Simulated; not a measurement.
The system is NaCl (Fm-3m), space group Fm-3m.

```xyz
2
Lattice="0.0000 2.8009 2.8009 2.8009 0.0000 2.8009 2.8009 2.8009 0.0000" Properties=species:S:1:pos:R:3 pbc="T T T"
Na    0.0000    0.0000    0.0000
Cl    2.8009    2.8009    2.8009
```

Method: DFT PBEsol, scalar-relativistic, plane waves, PAW; PAW set soft_1. Run with cutoff 420 eV, 8×8×8 k-mesh, 4×4×4 q-mesh, fixed occupations, PAW set soft 1. The PAW files were made for PBE and serve the other functionals too.

Phonopy on the run's constants, 17x17x17 mesh, Gaussian sigma 2.0 cm-1. Interpolated from a 4×4×4 q mesh.

The database entry behind the starting cell differs from later determinations by our own check (an axis about 0.4 % short against later determinations), so it need not match the best structure at ambient conditions.

**Question.** Predict the partial phonon density of states against wavenumber.

The top quarter of the spectrum is 76 % motion of Na, the lightest element. Distinct peaks of the partial phonon density of states (Cl) stand at 118, 137 and 171 cm⁻¹; the one at 171 cm⁻¹ is strongest.

The partial phonon density of states has structure finer than the step of the table below, so its rows give means over 10 cm⁻¹, whole bins alone (the curve runs from -10 to 272 cm⁻¹). Peaks (cm⁻¹: height): Cl 117.6: 0.0354, 137.1: 0.0311, 170.8: 0.0403; Na 137.1: 0.0390, 177.9: 0.0461.

Table of partial phonon density of states by wavenumber; means over each step; values in 1/cm⁻¹/cell:

```csv
wavenumber (cm⁻¹),Cl,Na
0,3.7e-5,2.4e-5
10,5.5e-5,3.6e-5
20,4.4e-4,2.8e-4
30,0.00121,7.7e-4
40,0.00183,0.00116
50,0.00343,0.00217
60,0.00544,0.00347
70,0.00858,0.00560
80,0.0142,0.00963
90,0.0197,0.0128
100,0.0229,0.0133
110,0.0300,0.0130
120,0.0284,0.0112
130,0.0185,0.0158
140,0.0243,0.0284
150,0.0182,0.0208
160,0.0250,0.0319
170,0.0361,0.0410
180,0.0253,0.0374
190,0.00351,0.0131
200,0.00239,0.0104
210,0.00249,0.00970
220,0.00262,0.00763
230,0.00237,0.00513
240,0.00193,0.00354
250,0.00105,0.00174
260,4.5e-5,7.2e-5
```

The run (DFPT phonons, PBEsol, NaCl, 2 atoms, k-mesh 8×8×8, cutoff 420 eV, q-mesh 4×4×4) took 47 s on 4 threads of Arm Neoverse V2, shared host.

[Logs are printed without paths, hosts, clocks, repeated set-up lines and the standing remarks that a program may print on its own settings, such as how far it seeks lower states.]

[Hosts, paths, dates, database ids (printed as entryN), source tags and the programs' standing remarks are cut or masked in the printed files.]
